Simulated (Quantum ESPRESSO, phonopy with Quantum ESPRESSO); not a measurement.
# BeS (F-43m): linear response and finite displacements, part 2 of 4

Aim: phonons of BeS (F-43m) by perturbation theory and by displaced supercells.

Quantum ESPRESSO 7.5; DFT PBE, scalar-relativistic, plane waves, GBRV ultrasoft pseudopotentials.

So far. Step 2 (A probe with smearing): A gap of 3.1 eV opens on this mesh, so the crystal is taken as an insulator; the start stands at 1.6 GPa. Step 4 (Self-consistent run for the response): The cell stands at 0.0060 GPa, close enough for phonons. The relaxed cell has a = 4.877 Å (conventional setting).

The database entry behind the starting cell differs from later determinations by our own check (0.1 to 0.3 % short, probably kX units), so it need not match the best structure at ambient conditions.

### Step 5. Linear response on the mesh

Linear response treats each wavevector in the unit cell, with no supercell; the 2×2×2 mesh fixes the range of the force constants to be had.

The input, ph.in:

```
phonons
 &inputph
    prefix='x',
    outdir='./tmp',
    fildyn='x.dyn',
    tr2_ph=1.0d-18,
    epsil=.true.,
    ldisp=.true.,
    nq1=2,
    nq2=2,
    nq3=2,
 /
```

On the command line:

```bash
OMP_NUM_THREADS=1 mpirun -n 4 ph.x -nk 4 -in ph.in > ph.out
```

Numbers of over 12 decimals in the logs are rounded to 6 here.

What it wrote:

```text
[banners, grids, parts of the stress and lines that vanish by symmetry left out]
[banner, memory and clock lines left out]
Program PHONON v.7.5

     ./tmp/x.save/

     IMPORTANT: XC functional enforced from input :
     Exchange-correlation= PBE
                           (   1   4   3   4   0   0   0)
     Any further DFT definition will be discarded
     Please, verify this is what you really want

     G-vector sticks info

     Reading collected, re-writing distributed wavefunctions in ./tmp/

     Dynamical matrices for ( 2, 2, 2)  uniform grid of q-points
     (   3 q-points):
       N         xq(1)         xq(2)         xq(3)
       1   0.000000000   0.000000000   0.000000000
       2   0.500000000  -0.500000000   0.500000000
       3   0.000000000  -1.000000000   0.000000000

     Number and degeneracy of irreps per q-point
       N         xq(1)         xq(2)         xq(3)   N irreps
       1   0.000000000   0.000000000   0.000000000       2
        3   3
       2   0.500000000  -0.500000000   0.500000000       4
        1   1   2   2
       3   0.000000000  -1.000000000   0.000000000       4
        1   1   2   2

     Calculation of q =    0.0000000   0.0000000   0.0000000

     phonons

     bravais-lattice index     =            2
     lattice parameter (alat)  =       9.2164  a.u.
     unit-cell volume          =     195.7131 (a.u.)^3
     number of atoms/cell      =            2
     number of atomic types    =            2
     kinetic-energy cut-off    =      45.0000  Ry
     charge density cut-off    =     270.0000  Ry
     convergence threshold     =      1.0E-18
     beta                      =       0.7000
     number of iterations used =            4
     Exchange-correlation= PBE
                           (   1   4   3   4   0   0   0)

     celldm(1)=    9.21637  celldm(2)=    0.00000  celldm(3)=    0.00000
     celldm(4)=    0.00000  celldm(5)=    0.00000  celldm(6)=    0.00000

     crystal axes: (cart. coord. in units of alat)
               a(1) = ( -0.5000  0.0000  0.5000 )
               a(2) = (  0.0000  0.5000  0.5000 )
               a(3) = ( -0.5000  0.5000  0.0000 )

     reciprocal axes: (cart. coord. in units 2 pi/alat)
               b(1) = ( -1.0000 -1.0000  1.0000 )
               b(2) = (  1.0000  1.0000  1.0000 )
               b(3) = ( -1.0000  1.0000 -1.0000 )

     Atoms inside the unit cell:

     Cartesian axes

     site n.  atom      mass           positions (alat units)
        1  Be      9.0122   tau(    1) = (    0.00000    0.00000    0.00000  )
        2  S      32.0600   tau(    2) = (   -0.25000    0.25000    0.25000  )

     Computing dynamical matrix for
                    q = (   0.0000000   0.0000000   0.0000000 )

     25 Sym.Ops. (with q -> -q+G )

     G cutoff =  580.9302  (  14649 G-vectors)     FFT grid: ( 36, 36, 36)
     G cutoff =  387.2868  (   7943 G-vectors)  smooth grid: ( 27, 27, 27)
     number of k points=    29

     PseudoPot. # 1 for Be read from file:
     ./pseudo/Be.upf
     Pseudo is Ultrasoft, Zval =  4.0

     PseudoPot. # 2 for S  read from file:
     ./pseudo/S.upf
     Pseudo is Ultrasoft + core correction, Zval =  6.0

     Mode symmetry, T_d (-43m)  point group:

     Electric field:
     Dielectric constant
     Born effective charges in two ways

     Atomic displacements:
     There are    2 irreducible representations

     Representation     1      3 modes -  To be done

     Representation     2      3 modes -  To be done

     Alpha used in Ewald sum =   2.8000

     Electric Fields Calculation

      thresh= 1.000E-02 alpha_mix =  0.700 |ddv_scf|^2 =  1.172E-07

      [... iterations left out ...]
      thresh= 1.125E-10 alpha_mix =  0.700 |ddv_scf|^2 =  3.800E-20

     End of electric fields calculation

          Dielectric constant in cartesian axis

          (       5.269599950      -0.000000000      -0.000000000 )
          (      -0.000000000       5.269599950      -0.000000000 )
          (       0.000000000       0.000000000       5.269599950 )

          Effective charges (d Force / dE) in cartesian axis without acoustic sum rule applied (asr)

           atom    1  Be    Mean Z*:        1.62774
      Ex  (        1.62774        0.00000       -0.00000 )
      Ey  (       -0.00000        1.62774        0.00000 )
      Ez  (       -0.00000        0.00000        1.62774 )
           atom    2  S     Mean Z*:       -1.62527
      Ex  (       -1.62527       -0.00000       -0.00000 )
      Ey  (       -0.00000       -1.62527        0.00000 )
      Ez  (       -0.00000        0.00000       -1.62527 )

          Effective charges Sum: Mean:        0.00247
              0.00247       -0.00000       -0.00000
             -0.00000        0.00247        0.00000
             -0.00000        0.00000        0.00247

          Effective charges (d Force / dE) in cartesian axis with asr applied:
           atom    1  Be    Mean Z*:        1.62650
      E*x (        1.62650        0.00000        0.00000 )
      E*y (        0.00000        1.62650       -0.00000 )
      E*z (        0.00000        0.00000        1.62650 )
           atom    2  S     Mean Z*:       -1.62650
      E*x (       -1.62650       -0.00000       -0.00000 )
      E*y (       -0.00000       -1.62650        0.00000 )
      E*z (       -0.00000       -0.00000       -1.62650 )

     Representation #   1 modes #   1   2   3

     Self-consistent Calculation

      thresh= 1.000E-02 alpha_mix =  0.700 |ddv_scf|^2 =  1.855E-07

      [... iterations left out ...]
      thresh= 2.196E-10 alpha_mix =  0.700 |ddv_scf|^2 =  5.999E-20

     End of self-consistent calculation

     Convergence has been achieved

     Representation #   2 modes #   4   5   6

     Self-consistent Calculation

      thresh= 1.000E-02 alpha_mix =  0.700 |ddv_scf|^2 =  2.818E-07

      [... iterations left out ...]
      thresh= 1.237E-09 alpha_mix =  0.700 |ddv_scf|^2 =  9.497E-19

     End of self-consistent calculation

     Convergence has been achieved

     Number of q in the star =    1
     List of q in the star:
          1   0.000000000   0.000000000   0.000000000

          Dielectric constant in cartesian axis

          (       5.269599950      -0.000000000      -0.000000000 )
          (      -0.000000000       5.269599950      -0.000000000 )
          (       0.000000000       0.000000000       5.269599950 )

          Effective charges (d Force / dE) in cartesian axis without acoustic sum rule applied (asr)

           atom    1  Be    Mean Z*:        1.62774
      Ex  (        1.62774        0.00000       -0.00000 )
      Ey  (       -0.00000        1.62774        0.00000 )
      Ez  (       -0.00000        0.00000        1.62774 )
           atom    2  S     Mean Z*:       -1.62527
      Ex  (       -1.62527       -0.00000       -0.00000 )
      Ey  (       -0.00000       -1.62527        0.00000 )
      Ez  (       -0.00000        0.00000       -1.62527 )

          Effective charges Sum: Mean:        0.00247
              0.00247       -0.00000       -0.00000
             -0.00000        0.00247        0.00000
             -0.00000        0.00000        0.00247

          Effective charges (d Force / dE) in cartesian axis with asr applied:
           atom    1  Be    Mean Z*:        1.62650
      E*x (        1.62650        0.00000        0.00000 )
      E*y (        0.00000        1.62650       -0.00000 )
      E*z (        0.00000        0.00000        1.62650 )
           atom    2  S     Mean Z*:       -1.62650
      E*x (       -1.62650       -0.00000       -0.00000 )
      E*y (       -0.00000       -1.62650        0.00000 )
      E*z (       -0.00000       -0.00000       -1.62650 )

          Effective charges (d P / du) in cartesian axis

           atom      1Be
      Px  (        1.62774        0.00000       -0.00000 )
      Py  (        0.00000        1.62774       -0.00000 )
      Pz  (        0.00000       -0.00000        1.62774 )
           atom      2S
      Px  (       -1.62527        0.00000       -0.00000 )
      Py  (        0.00000       -1.62527       -0.00000 )
      Pz  (       -0.00000       -0.00000       -1.62527 )

     Diagonalizing the dynamical matrix

     q = (    0.000000000   0.000000000   0.000000000 )

 **************************************************************************
     freq (    1) =      -0.558241 [THz] =     -18.620919 [cm-1]
     freq (    2) =      -0.558241 [THz] =     -18.620919 [cm-1]
     freq (    3) =      -0.558241 [THz] =     -18.620919 [cm-1]
     freq (    4) =      16.720759 [THz] =     557.744489 [cm-1]
     freq (    5) =      16.720759 [THz] =     557.744489 [cm-1]
     freq (    6) =      16.720759 [THz] =     557.744489 [cm-1]
 **************************************************************************

     Mode symmetry, T_d (-43m)  point group:

     freq (   1-   3) =        -18.6  [cm-1]   --> T_2  G_15 P_4   I+R
     freq (   4-   6) =        557.7  [cm-1]   --> T_2  G_15 P_4   I+R

     Calculation of q =    0.5000000  -0.5000000   0.5000000
     [... set-up and bands at k+q left out ...]

     Mode symmetry, C_3v (3m)   point group:

     Atomic displacements:
     There are    4 irreducible representations

     Representation     1      1 modes -  To be done

     Representation     2      1 modes -  To be done

     Representation     3      2 modes -  To be done

     Representation     4      2 modes -  To be done

     Message from routine init_vloc:
     Interpolation table for Vloc re-allocated

     Alpha used in Ewald sum =   2.8000

     Representation #   1 mode #   1

     Self-consistent Calculation

      thresh= 1.000E-02 alpha_mix =  0.700 |ddv_scf|^2 =  3.807E-05

      [... iterations left out ...]
      thresh= 3.269E-10 alpha_mix =  0.700 |ddv_scf|^2 =  7.343E-19

     End of self-consistent calculation

     Convergence has been achieved

     Representation #   2 mode #   2

     Self-consistent Calculation

[...]
[... iterations left out ...]
[...]
End of self-consistent calculation

     Convergence has been achieved

     Representation #   3 modes #   3   4

     Self-consistent Calculation

[...]
[... iterations left out ...]
[...]
End of self-consistent calculation

     Convergence has been achieved

     Representation #   4 modes #   5   6

     Self-consistent Calculation

[...]
[... iterations left out ...]
[...]
End of self-consistent calculation

     Convergence has been achieved

     Number of q in the star =    4
     List of q in the star:
          1   0.500000000  -0.500000000   0.500000000
          2  -0.500000000   0.500000000   0.500000000
          3   0.500000000   0.500000000  -0.500000000
          4  -0.500000000  -0.500000000  -0.500000000

     Diagonalizing the dynamical matrix

     q = (    0.500000000  -0.500000000   0.500000000 )

 **************************************************************************
     freq (    1) =       4.929056 [THz] =     164.415606 [cm-1]
     freq (    2) =       4.929056 [THz] =     164.415606 [cm-1]
     freq (    3) =      11.015318 [THz] =     367.431455 [cm-1]
     freq (    4) =      16.100296 [THz] =     537.048054 [cm-1]
     freq (    5) =      16.100296 [THz] =     537.048054 [cm-1]
     freq (    6) =      18.080033 [THz] =     603.084972 [cm-1]
 **************************************************************************

     Mode symmetry, C_3v (3m)   point group:

     freq (   1-   2) =        164.4  [cm-1]   --> E    L_3
     freq (   3-   3) =        367.4  [cm-1]   --> A_1  L_1
     freq (   4-   5) =        537.0  [cm-1]   --> E    L_3
     freq (   6-   6) =        603.1  [cm-1]   --> A_1  L_1

     Calculation of q =    0.0000000  -1.0000000   0.0000000
     [... set-up and bands at k+q left out ...]

     Mode symmetry, D_2d (-42m) point group:

     Atomic displacements:
     There are    4 irreducible representations

     Representation     1      1 modes -  To be done

     Representation     2      1 modes -  To be done

     Representation     3      2 modes -  To be done

     Representation     4      2 modes -  To be done

     Alpha used in Ewald sum =   2.8000

     Representation #   1 mode #   1

     Self-consistent Calculation

[...]
[... iterations left out ...]
[...]
End of self-consistent calculation

     Convergence has been achieved

     Representation #   2 mode #   2

     Self-consistent Calculation

[...]
[... iterations left out ...]
[...]
End of self-consistent calculation

     Convergence has been achieved

     Representation #   3 modes #   3   4

     Self-consistent Calculation

      thresh= 1.000E-02 alpha_mix =  0.700 |ddv_scf|^2 =  1.252E-06

      [... iterations left out ...]
      thresh= 2.975E-10 alpha_mix =  0.700 |ddv_scf|^2 =  7.450E-19

     End of self-consistent calculation

     Convergence has been achieved

     Representation #   4 modes #   5   6

     Self-consistent Calculation

      thresh= 1.000E-02 alpha_mix =  0.700 |ddv_scf|^2 =  1.314E-06

      [... iterations left out ...]
      thresh= 1.313E-10 alpha_mix =  0.700 |ddv_scf|^2 =  7.804E-20

     End of self-consistent calculation

     Convergence has been achieved

     Number of q in the star =    3
     List of q in the star:
          1   0.000000000  -1.000000000   0.000000000
          2   0.000000000   0.000000000  -1.000000000
          3  -1.000000000   0.000000000   0.000000000

     Diagonalizing the dynamical matrix

     q = (    0.000000000  -1.000000000   0.000000000 )

 **************************************************************************
     freq (    1) =       6.992638 [THz] =     233.249312 [cm-1]
     freq (    2) =       6.992638 [THz] =     233.249312 [cm-1]
     freq (    3) =      11.035618 [THz] =     368.108601 [cm-1]
     freq (    4) =      14.978151 [THz] =     499.617351 [cm-1]
     freq (    5) =      14.978151 [THz] =     499.617351 [cm-1]
     freq (    6) =      19.466163 [THz] =     649.321301 [cm-1]
 **************************************************************************

     Mode symmetry, D_2d (-42m) point group:

     freq (   1-   2) =        233.2  [cm-1]   --> E    X_5  W_3
     freq (   3-   3) =        368.1  [cm-1]   --> A_1  X_1  W_1
     freq (   4-   5) =        499.6  [cm-1]   --> E    X_5  W_3
     freq (   6-   6) =        649.3  [cm-1]   --> B_2  X_3  W_2
```

Run time: 1.8 min. Hardware: 4 MPI ranks of Arm Neoverse V2, shared host.

This step gave:

```
miss of the charge sum rule                                        : 0.002470 e
largest acoustic frequency at the zone centre before the sum rule  : -18.62 cm⁻¹
highest optical zone-centre mode (no LO-TO term)                   : 557.7 cm⁻¹
lowest optical zone-centre mode                                    : 557.7 cm⁻¹
mean high-frequency dielectric constant                            : 5.270
largest Born charge in size (third of the trace)                   : 1.628 e
lowest mode on the q mesh (acoustic ones at the zone centre apart) : 164.4 cm⁻¹
```

Frequencies (cm⁻¹) at each irreducible wavevector; negative means imaginary. Frequencies by wavevector:

```csv
q (fractions),star,mode 1,mode 2,mode 3,mode 4,mode 5,mode 6
0 0 0,1,-18.62,-18.62,-18.62,557.7,557.7,557.7
0 0 -0.5,4,164.4,164.4,367.4,537,537,603.1
0 -0.5 -0.5,3,233.2,233.2,368.1,499.6,499.6,649.3
```

Optical modes; normalised displacements of the dynamical-matrix file. Modes at Γ, with each element's share of the kinetic energy:

| mode | frequency (cm⁻¹) | symmetry | Be % | S % |
| --- | --- | --- | --- | --- |
| 1 | 557.7 | T2 | 78 | 22 |
| 2 | 557.7 | T2 | 78 | 22 |
| 3 | 557.7 | T2 | 78 | 22 |

Displacements in mode 1 (557.7 cm⁻¹), the largest set to 1:
```
Be1  0.86  1.00  0.90
S2  -0.24 -0.28 -0.25
```

Born charge (rows field, columns displacement), before the sum rule (e), principal values of the symmetric part by kind of site:

```csv
atom,atoms with these values,low,middle,high,mean
Be1,1,1.63,1.63,1.63,1.63
S2,1,-1.63,-1.63,-1.63,-1.63
```

In full for Be1:

```
1.63 0.00 0.00
0.00 1.63 0.00
0.00 0.00 1.63
```

High-frequency dielectric tensor:

```
5.27 0.00 0.00
0.00 5.27 0.00
0.00 0.00 5.27
```

The acoustic modes at Γ come out as far as 18.6 cm⁻¹ from zero, where they should vanish, a sizeable error of basis and grid; the Born charges miss their sum rule by 0.0025 e, which is good.

### Step 6. Fourier transform to real space

The dynamical matrices of the mesh are Fourier-transformed to force constants in real space, after the long-range dipole part is taken out.

The input, q2r.in:

```
 &input
    fildyn='x.dyn',
    zasr='simple',
    flfrc='x.fc',
 /
```

On the command line:

```bash
q2r.x < q2r.in > q2r.out
```

What it wrote:

```text
[banners, grids, parts of the stress and lines that vanish by symmetry left out]
[banner, memory and clock lines left out]
Program Q2R v.7.5

  reading grid info from file x.dyn0

  reading force constants from file x.dyn1
 macroscopic fields = T
   5.26960  -0.00000   0.00000
  -0.00000   5.26960   0.00000
[...]
na=            1
[...]
na=            2
[...]
-0.00000  -1.62527   0.00000
  -0.00000   0.00000  -1.62527
  alpha Ewald:    2.151593
  nqs=            1
 q=   0.00000000  0.00000000  0.00000000
  reading force constants from file x.dyn2
  alpha Ewald:    2.151593
  nqs=            4
 q=   0.50000000 -0.50000000  0.50000000
[...]
reading force constants from file x.dyn3
  alpha Ewald:    2.151593
  nqs=            3
[...]
q=   0.00000000  0.00000000 -1.00000000
 q=  -1.00000000  0.00000000  0.00000000

      q-space grid ok, #points =    8

      fft-check success (sum of imaginary terms < 10^-12)
```

Elapsed: 0.49 s, on 1 thread.

### Step 7. Interpolated phonon bands

From the force constants any wavevector is cheap; points of the mesh come back as solved, but for the sum rule and, in polar crystals, the LO-TO term at Γ; the rest is interpolation.

The input, matdyn.in:

```
 &input
    asr='simple',
    flfrc='x.fc',
    flfrq='x.freq',
    flvec='x.modes',
    q_in_band_form=.true.,
    q_in_cryst_coord=.true.,
 /
8
  0.0000000   0.0000000   0.0000000  12  ! GAMMA
  0.0000000   0.5000000   0.5000000  12  ! X
  0.0000000   0.6250000   0.3750000   1  ! U
 -0.3750000   0.3750000  -0.0000000  12  ! K
  0.0000000   0.0000000   0.0000000  12  ! GAMMA
  0.0000000   0.5000000  -0.0000000  12  ! L
 -0.2500000   0.5000000   0.2500000  12  ! W
  0.0000000   0.5000000   0.5000000   1  ! X
```

On the command line:

```bash
matdyn.x -in matdyn.in > matdyn.out
```

What it wrote:

```text
[banner, memory and clock lines left out]
Program MATDYN v.7.5

 mass for atomic type   1 not given; uses mass from file x.fc
 mass for atomic type   2 not given; uses mass from file x.fc
```

Elapsed: 0.5 s, on 1 thread.

This step gave:

```yaml
lowest_frequency_on_the_path: 0 cm⁻¹
```

Matdyn.x, sum rule simple. The phonon branches at the labelled points (cm⁻¹):

```csv
point,branch 1,branch 2,branch 3,branch 4,branch 5,branch 6
Γ,0,0,0,559,559,658
halfway,157,157,258,532,532,655
X,234,234,368,501,501,650
halfway,230,254,361,504,508,639
U,217,291,343,514,529,610
jump to K,217,291,343,514,529,610
halfway,133,194,266,545,548,623
Γ,0,0,0,559,559,658
halfway,116,116,251,549,549,635
L,165,165,368,538,538,604
halfway,197,248,351,525,555,586
W,265,269,336,507,562,582
halfway,249,250,355,504,520,628
X,234,234,368,501,501,650
```

The phonon branches as a text plot (rows in cm⁻¹):

```
    645 |***************         ************                 ***
    617 |               **     **            ******          *
    590 |                 *****                    **********
    562 |****               ***  ************        *******
    535 |    ****        **********          **********     **
    507 |        ***********                           **********
    480 |
    453 |
    425 |
    398 |
    370 |           ****                         ****         ***
    343 |         **    *****                  **    *********
    315 |        *           **               *
    288 |       *        ***** *             *         ***
    261 |      *       **     * *           *         *   ****
    233 |     *    *******     * *                   *  **    ***
    206 |        **       ***   * *        *        * **
    178 |    *  *            **           *      *****
    151 |   *  *               * * *          ***
    123 |     *                 ***      *  **
     96 |  ***                    ***   *  *
     69 |  *                       **    **
     41 | *                         *** *
     14 |*                           ***
         Γ           X  U|K            Γ         L        W     X
```

All branches are real along the path.

(Part 2 of 4 ends here.)

[Host names and launcher messages were left out of these logs when they were recorded.]

[Logs are printed without paths, hosts, clocks, repeated set-up lines and the standing remarks that a program may print on its own settings, such as how far it seeks lower states.]

[Hosts, paths, dates, database ids (printed as entryN), source tags and the programs' standing remarks are cut or masked in the printed files.]
